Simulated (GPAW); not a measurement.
# Bands by layer and vacuum level of monolayer T-ZrS2, part 2 of 3

Aim: the bands that angle-resolved photoemission would see on monolayer T-ZrS2, and the vacuum level.

GPAW 26.7.0; DFT, PBEsol, PAW datasets of GPAW, plane waves, scalar-relativistic.

So far, gap on the k-mesh (eV): step 2 (relaxation) 1.03.

### 3. Layer-resolved bands, DOS and potential

The main run: bands along the zone's path, the DOS and the planar potential.

File run.py:

```python
import json
import numpy as np
from ase import Atoms
from ase.parallel import paropen
from gpaw import GPAW, PW, FermiDirac, Mixer, MixerDif, setup_paths

setup_paths.insert(0, '.')
atoms = Atoms(['S', 'Zr', 'S'],
              cell=[[3.629999, 0.0, 0.0], [-1.815, 3.143671, 0.0], [0.0, 0.0, 17.91564]],
              scaled_positions=[[0.333333, 0.666667, 0.580748], [0.0, -0.0, 0.5], [0.666667, 0.333333, 0.419252]],
              pbc=(True, True, True))
params = dict(mode=PW(420),
              xc='PBEsol',
              kpts={'size': (12, 12, 1), 'gamma': True},
              occupations=FermiDirac(0.02),
              nbands=-8,
              maxiter=200,
              txt='gs.txt',
              mixer=Mixer(0.05, 8, 80))
atoms.calc = calc = GPAW(**params)
atoms.get_potential_energy()
ef = calc.get_fermi_level()
nk, ns = len(calc.get_ibz_k_points()), calc.get_number_of_spins()
out = dict(free=atoms.get_potential_energy(force_consistent=True), ef=ef, nel=calc.get_number_of_electrons(), cell=atoms.cell[:], frac=atoms.get_scaled_positions(wrap=False),
           eig=[[calc.get_eigenvalues(k, s) for k in range(nk)] for s in range(ns)], forces=atoms.get_forces(apply_constraint=False))
out['v'] = calc.get_electrostatic_potential().mean(axis=(0, 1))
out['site_potential'] = calc.get_atomic_electrostatic_potentials()
dos = calc.dos(shift_fermi_level=False)
e = ef + np.arange(-30, 12, 0.05)
out['e'], out['dos'] = e - ef, dos.raw_dos(e, width=0.12)
kpts = [[0.333333, 0.333333, 0.0], [0.316667, 0.316667, 0.0], [0.3, 0.3, 0.0], [0.283333, 0.283333, 0.0], ..., [0.35, 0.3, 0.0]]  # list cut here
bands = calc.fixed_density(kpts=kpts, symmetry='off', txt='bands.txt', convergence={'bands': -2})
out['band_e'] = [[bands.get_eigenvalues(k, s) for k in range(len(kpts))] for s in range(ns)]
bands.write('bands.gpw', mode='all')
with paropen('out.json', 'w') as f:
    json.dump(out, f, default=lambda a: a.tolist())
```

Run with:

```bash
$ gpaw-setup -f PBEsol S > setup.log
$ gpaw-setup -f PBEsol Zr > setup.log
$ OMP_NUM_THREADS=1 mpirun -n 4 gpaw python run.py > run.log
```

Numbers of over 12 decimals in the logs are rounded to 6 here.

What it wrote:

```text
__  _  _
 | _ |_)|_||  |
 |__||  | ||/\| - 26.7.0

units:  Angstrom and eV
cores:  4
OpenMP: True

Versions:

Paths:

Git-hashes:

OMP_NUM_THREADS: 1

Environment variables:
  GPAW_CPUPY:          False
  GPAW_DEBUG:          False
  GPAW_MPI_BACKEND:    cgpaw
  GPAW_MPI_OPTIONS:    None
  GPAW_NO_C_EXTENSION: False
  GPAW_NO_GPU_MPI:     False
  GPAW_TRACE:          False
  GPAW_USE_GPUS:       False

Input parameters:
  mode=PW(ecut=420.0),
  kpts=MonkhorstPack(size=(12, 12, 1), gamma=True),
  maxiter=200,
  mixer=Pulay(name='pulay', nmaxold=8, beta=0.05, weight=80, sigma=0.015, g_ss=None),
  nbands=-8,
  occupations=Occupations(name='fermi-dirac', width=0.02, fixmagmom=False),
  xc=XC(name='PBEsol')

Diagonalizing LCAO Hamiltonian
Converting LCAO to pw mode

         S

       Zr
            S

Atoms  # Å, Bohr magnetons
|   | symbol |         x |        y |         z |    initial magnetic moments |
|---|--------|-----------|----------|-----------|-----------------------------|
| 0 |      S | -0.000002 | 2.095782 | 10.404472 | ( 0.0000,  0.0000,  0.0000) |
| 1 |     Zr |  0.000000 | 0.000000 |  8.957820 | ( 0.0000,  0.0000,  0.0000) |
| 2 |      S |  1.815001 | 1.047889 |  7.511168 | ( 0.0000,  0.0000,  0.0000) |

Unit cell  # Å
| periodic |         x |        y |         z |   lengths |     angles |
|----------|-----------|----------|-----------|-----------|------------|
|      yes |  3.629999 | 0.000000 |  0.000000 |  3.629999 |  90.000000 |
|      yes | -1.815000 | 3.143671 |  0.000000 |  3.629999 |  90.000000 |
|      yes |  0.000000 | 0.000000 | 17.915640 | 17.915640 | 120.000010 |

Number of symmetries: 2
Symmetry operations  # r_c * U_cc + t_c -> r_c
|   | kind |            matrix            |
|---|------|------------------------------|
| 0 |  E   |  1, 0, 0,  0, 1, 0,  0, 0, 1 |
| 1 |  i   | -1, 0, 0,  0,-1, 0,  0, 0,-1 |

BZ-sampling:
  Number of BZ points: 144
  Number of IBZ points: 74

  Monkhorst-Pack size: [12, 12, 1]
  Monkhorst-Pack shift: [0.041667, 0.041667, 0.0]

K-points  # in reciprocal-cell coordinates
|     |                                coordinates |     weight |
|-----|--------------------------------------------|------------|
|   0 | ( -0.00000000,  -0.00000000,   0.00000000) | 0.00694444 |
|   1 | ( -0.00000000,   0.08333333,   0.00000000) | 0.01388889 |
|   2 | ( -0.00000000,   0.16666667,   0.00000000) | 0.01388889 |
|   3 | ( -0.00000000,   0.25000000,   0.00000000) | 0.01388889 |
|   4 | ( -0.00000000,   0.33333333,   0.00000000) | 0.01388889 |
|   5 | ( -0.00000000,   0.41666667,   0.00000000) | 0.01388889 |
|   6 | ( -0.00000000,   0.50000000,   0.00000000) | 0.00694444 |
|   7 | (  0.08333333,  -0.41666667,   0.00000000) | 0.01388889 |
|   8 | (  0.08333333,  -0.33333333,   0.00000000) | 0.01388889 |
|   9 | (  0.08333333,  -0.25000000,   0.00000000) | 0.01388889 |
| ... |                                            |            |
|  73 | (  0.50000000,   0.50000000,   0.00000000) | 0.00694444 |

Plane wave coefficients: 4062
Cutoff: 420.0 eV

Spin-components: 1 (collinear spins)
Bands:           20
Projectors:      16
Spin-degeneracy: 2
Datatype:        complex128

  Storage: CPU
  Wave functions: 92_896_640 bytes (23_224_160 per core)
  Projectors: 106_831_136 bytes (26_707_784 per core)

Parallelization:
  kpt:    4
  domain: 1
  band:   1

Density:
  Valence electrons: 24.0
  Components: 1
  Grid points: [18 18 90]
  Charge: 0.0  # |e|

Potential:
  Grid points: [18 18 90]

species:
  S:
    name:    Sulfur
    Z:       16.0
    valence: 6
    core:    10
    charge:  0.0  # [|e|]
    compensation charges:
      type: gauss
      rc: 0.24  # [Å]
      lmax: 2
    cutoffs:
      filter: 1.77  # [Å]
      core: 1.66  # [Å]
    projectors
    | kind |    occ | energy [eV] | rcut [Å] |
    |------|--------|-------------|----------|
    |   3s |  2.000 |     -17.192 |    0.974 |
    |   3p |  4.000 |      -6.978 |    0.979 |
    |    s |        |      10.020 |    0.974 |
    |    p |        |      20.234 |    0.979 |
    |    d |        |       0.000 |    0.900 |

    Using partial waves for S as LCAO basis

  Zr:
    name:    Zirconium
    Z:       40.0
    valence: 12
    core:    28
    charge:  0.0  # [|e|]
    compensation charges:
      type: gauss
      rc: 0.40  # [Å]
      lmax: 2
    cutoffs:
      filter: 2.39  # [Å]
      core: 1.59  # [Å]
    projectors
    | kind |    occ | energy [eV] | rcut [Å] |
    |------|--------|-------------|----------|
    |   4s |  2.000 |     -54.429 |    1.323 |
    |   5s |  2.000 |      -4.463 |    1.323 |
    |   4p |  6.000 |     -32.434 |    1.334 |
    |   5p |  0.000 |      -1.454 |    1.334 |
    |   4d |  2.000 |      -3.613 |    1.244 |
    |    d |        |      23.598 |    1.244 |

    Using partial waves for Zr as LCAO basis

Reference energy: -119518.249540  # eV

eigensolver:
  PPCG
  Converge bands: occupied
  niter=2

density mixing:
  Pulay-Mixer
  Linear mixing parameters: 0.05
  Old densities: 8
  Fourier metric: weight=80, sigma=0.015

occupation numbers:
  Fermi-Dirac:
    width: 0.0200  # eV

poisson solver:
  ecut: 3360.0  # eV

xc functional:
  name: PBEsol with 2 nearest neighbor stencil

Initialization done in: 3.211 s

convergence criteria:
- Maximum [total energy] change in last 3 cyles: 0.0005 eV / valence electron
- Maximum integral of absolute [dens]ity change: 0.0001 electrons / valence electron
- Maximum integral of absolute [eigenst]ate change: 4e-08 eV^2 / valence electron
maximum number of iterations: 200

SCF iterations
|iter     |     time |      energy | eigst |  dens |
|---------|----------|-------------|-------|-------|
|iter:   1|       0s |  -22.011050 | +0.35 |       |
|iter:   2|       2s |  -21.884333 | -1.33 | -1.05 |
|iter:   3|       5s |  -21.369158 | -1.28 | -1.10 |
|iter:   4|       8s |  -21.334696 | -2.31 | -1.40 |
|iter:   5|      10s |  -21.316564 | -2.22 | -1.49 |
|iter:   6|      13s |  -21.337144 | -2.40 | -1.73 |
|iter:   7|      15s |  -21.315191 | -2.55 | -1.91 |
|iter:   8|      18s |  -21.315274 | -4.05 | -2.79 |
|iter:   9|      21s |  -21.315164c| -4.18 | -2.89 |
|iter:  10|      23s |  -21.315136c| -5.26 | -3.21 |
|iter:  11|      26s |  -21.315134c| -5.91 | -3.59 |
|iter:  12|      29s |  -21.315134c| -6.66 | -3.97 |
|iter:  13|      31s |  -21.315134c| -7.71c| -4.49c|

Converged in 13 steps
SCF loop duration: 34.101 s (2.623 s/step)
Energy contributions relative to reference atoms: (reference = -119518.249540)

Energy contributions:
  Kinetic:          18.917901
  Coulomb:         -22.131633
  Zero:              0.272936
  External:          0.000000
  Xc:              -18.374339
  Entropy:          -0.000000
  Spinorbit:         0.000000
  ----------------------------
  Free energy:     -21.315134
  Extrapolated:    -21.315134

dipole moment: (-6.632081, -11.487103, 0.000005)  # |e|*Ang

Fermi level: -2.063
Eigenvalues  # (at kpt = [-0.000, -0.000, 0.000])
| band index |      eig [eV] | occ [0-2] |
|------------|---------------|-----------|
|          0 |       -51.327 |     2.000 |
|        ... |               |           |
|          4 |       -15.150 |     2.000 |
|          5 |       -13.932 |     2.000 |
|          6 |        -6.508 |     2.000 |
|          7 |        -5.316 |     2.000 |
|          8 |        -5.316 |     2.000 |
|          9 |        -3.548 |     2.000 |
|         10 |        -2.622 |     2.000 |
|         11 |        -2.622 |     2.000 |
|         12 |        -1.006 |     0.000 |
|         13 |        -1.006 |     0.000 |
|         14 |        -0.069 |     0.000 |
|         15 |         2.687 |     0.000 |
|         16 |         2.687 |     0.000 |
|         17 |         2.936 |     0.000 |
|         18 |         3.382 |     0.000 |
|         19 |         3.970 |     0.000 |

Gap: 1.035 eV
Transition (v -> c):
  (s=0, k=0, n=11, [-0.00, -0.00, 0.00]) -> (s=0, k=73, n=12, [0.50, 0.50, 0.00])
Direct/indirect transitions are different
Direct gap: 1.616 eV
Transition at: (s=0, k=0, n=11, [-0.00, -0.00, 0.00])

Forces  # eV/Ang
|        x |        y |        z |
|----------|----------|----------|
|  0.00000 |  0.00002 |  0.00772 |  # S    0
|  0.00000 |  0.00000 |  0.00000 |  # Zr   1
| -0.00000 | -0.00002 | -0.00772 |  # S    2

Force computation time: 0.194  # s
```

Run time: 73 s. Hardware: 4 MPI ranks of Intel Xeon Platinum 8259CL at 2.50GHz (Skylake/Cascade Lake), shared host; 4.9 min of CPU time.

Numbers from this step:

```
free energy                                                         : -21.32 eV
Fermi energy                                                        : -2.063 eV
gap on the k-mesh                                                   : 1.035 eV
ionisation potential, upper face                                    : 6.381 eV
upper vacuum level less the lowest empty level (Kohn–Sham affinity) : 5.346 eV
ionisation potential, lower face                                    : 6.381 eV
```

A(k,E), total over k along the path and E. Zero: valence-band maximum.

Ten even steps from '0' (0.01 eV⁻¹) to '9' (3.43 eV⁻¹), each cell a mean:
```
013444587541003434410000000000
000001000000000011000001000000
134444430000000000245778877421
864200024310001345653211112568
444565431134444343000000000134
001234567886357510000000003410
000000000013531234443211341000
000000000000000000001223100000
000000000002420000000000000000
000000344477577654200000000000
000244114774446645688655310000
444211344200000230011344685444
998888541000000023111211137999
115665344446765446888889976521
763335875543224555555444444367
677664334443234444442000001466
000000000001210000003432344200
000000000000000000000012100000
000000000000000000000000000000
000000000000000000000000000000
000000000000000000000000000000
000000000000000000000000000000
```
Columns: k along the path (Å⁻¹) from 0 to 2.73; rows upwards: E (eV) from -7.14 to 4.91.

A(k,E), top over k along the path and E. Zero: valence-band maximum.

Ten even steps from '_' (0.00 eV⁻¹) to '@' (1.02 eV⁻¹), each cell a mean:
```
____::------==##**++==..____====------______________________
________________________________..__________________________
__....__....::..____________________..::::::..............__
==--::..______..----..______..::------::..____________..--==
....::--------::....::======--::::..____________________....
______....::----======::..::--::..__________________::::____
______________________..::..__..::::--::::......::--..______
________________________________________....::::..__________
______________________::++--________________________________
__________..--====++%%@@**%%%%**++==--______________________
______--++==::..++%%##======****++++##@@@@##**++==..________
++++++--....======--__________::--____..::--====**@@**++++++
@@@@%%%%%%%%++++..______________::==..__..........--%%@@@@@@
....++****==--==------==++==------++%%%%####%%@@%%##**++::..
%%**--::--++##++====--::..::----====++++++++++++++====--**%%
**####****==::::------::::::----==------::__________..==****
______________________......____________::==--::::====::____
____________________________________________..::..__________
____________________________________________________________
____________________________________________________________
____________________________________________________________
____________________________________________________________
```
Columns: k along the path (Å⁻¹) from 0 to 2.73; rows upwards: E (eV) from -7.14 to 4.91.

A(k,E), middle over k along the path and E. Zero: valence-band maximum.

Values in eV⁻¹, 12 rows by 16 columns, each cell a mean:
```
0.07 0.27 0.32 0.41 0.50 0.28 0.05 0.17 0.32 0.34 0.12 0.08 0.11 0.08 0.09 0.06
0.91 0.77 0.64 0.49 0.30 0.06 0.03 0.03 0.13 0.43 0.94 1.18 1.30 1.26 1.14 0.95
0.59 0.74 0.74 0.70 0.68 0.48 0.25 0.36 0.62 0.45 0.12 0.05 0.05 0.06 0.27 0.55
0.03 0.04 0.06 0.11 0.19 0.62 0.93 0.77 0.41 0.36 0.31 0.28 0.25 0.30 0.18 0.04
0.01 0.01 0.01 0.02 0.03 0.04 0.11 0.07 0.03 0.03 0.03 0.04 0.05 0.02 0.01 0.01
0.02 0.05 0.13 0.14 0.25 0.36 0.23 0.31 0.31 0.26 0.26 0.19 0.14 0.07 0.03 0.02
0.55 0.44 0.25 0.28 0.18 0.05 0.05 0.04 0.10 0.08 0.07 0.17 0.22 0.30 0.45 0.55
0.16 0.29 0.41 0.42 0.38 0.60 0.65 0.62 0.50 0.51 0.58 0.55 0.56 0.52 0.33 0.17
0.38 0.38 0.41 0.44 0.54 0.40 0.36 0.38 0.47 0.47 0.32 0.15 0.04 0.08 0.29 0.36
0.01 0.01 0.01 0.01 0.02 0.02 0.03 0.03 0.02 0.02 0.02 0.13 0.20 0.18 0.04 0.01
0.00 0.00 0.00 0.00 0.01 0.01 0.01 0.01 0.01 0.01 0.01 0.01 0.01 0.01 0.01 0.00
0.00 0.00 0.00 0.00 0.00 0.00 0.00 0.00 0.00 0.00 0.00 0.00 0.00 0.00 0.00 0.00
```
Columns: k along the path (Å⁻¹) from 0 to 2.73; rows upwards: E (eV) from -7.14 to 4.91.

(Part 2 of 3 ends here.)

[Logs are printed without paths, hosts, clocks, repeated set-up lines and the standing remarks that a program may print on its own settings, such as how far it seeks lower states.]

[Hosts, paths, dates, database ids (printed as entryN), source tags and the programs' standing remarks are cut or masked in the printed files.]

[Maps of the electrostatic potential energy from the unnamed code leave out the sawtooth potential of an applied field or a dipole correction, so their vacuum need not be flat; work functions include it.]
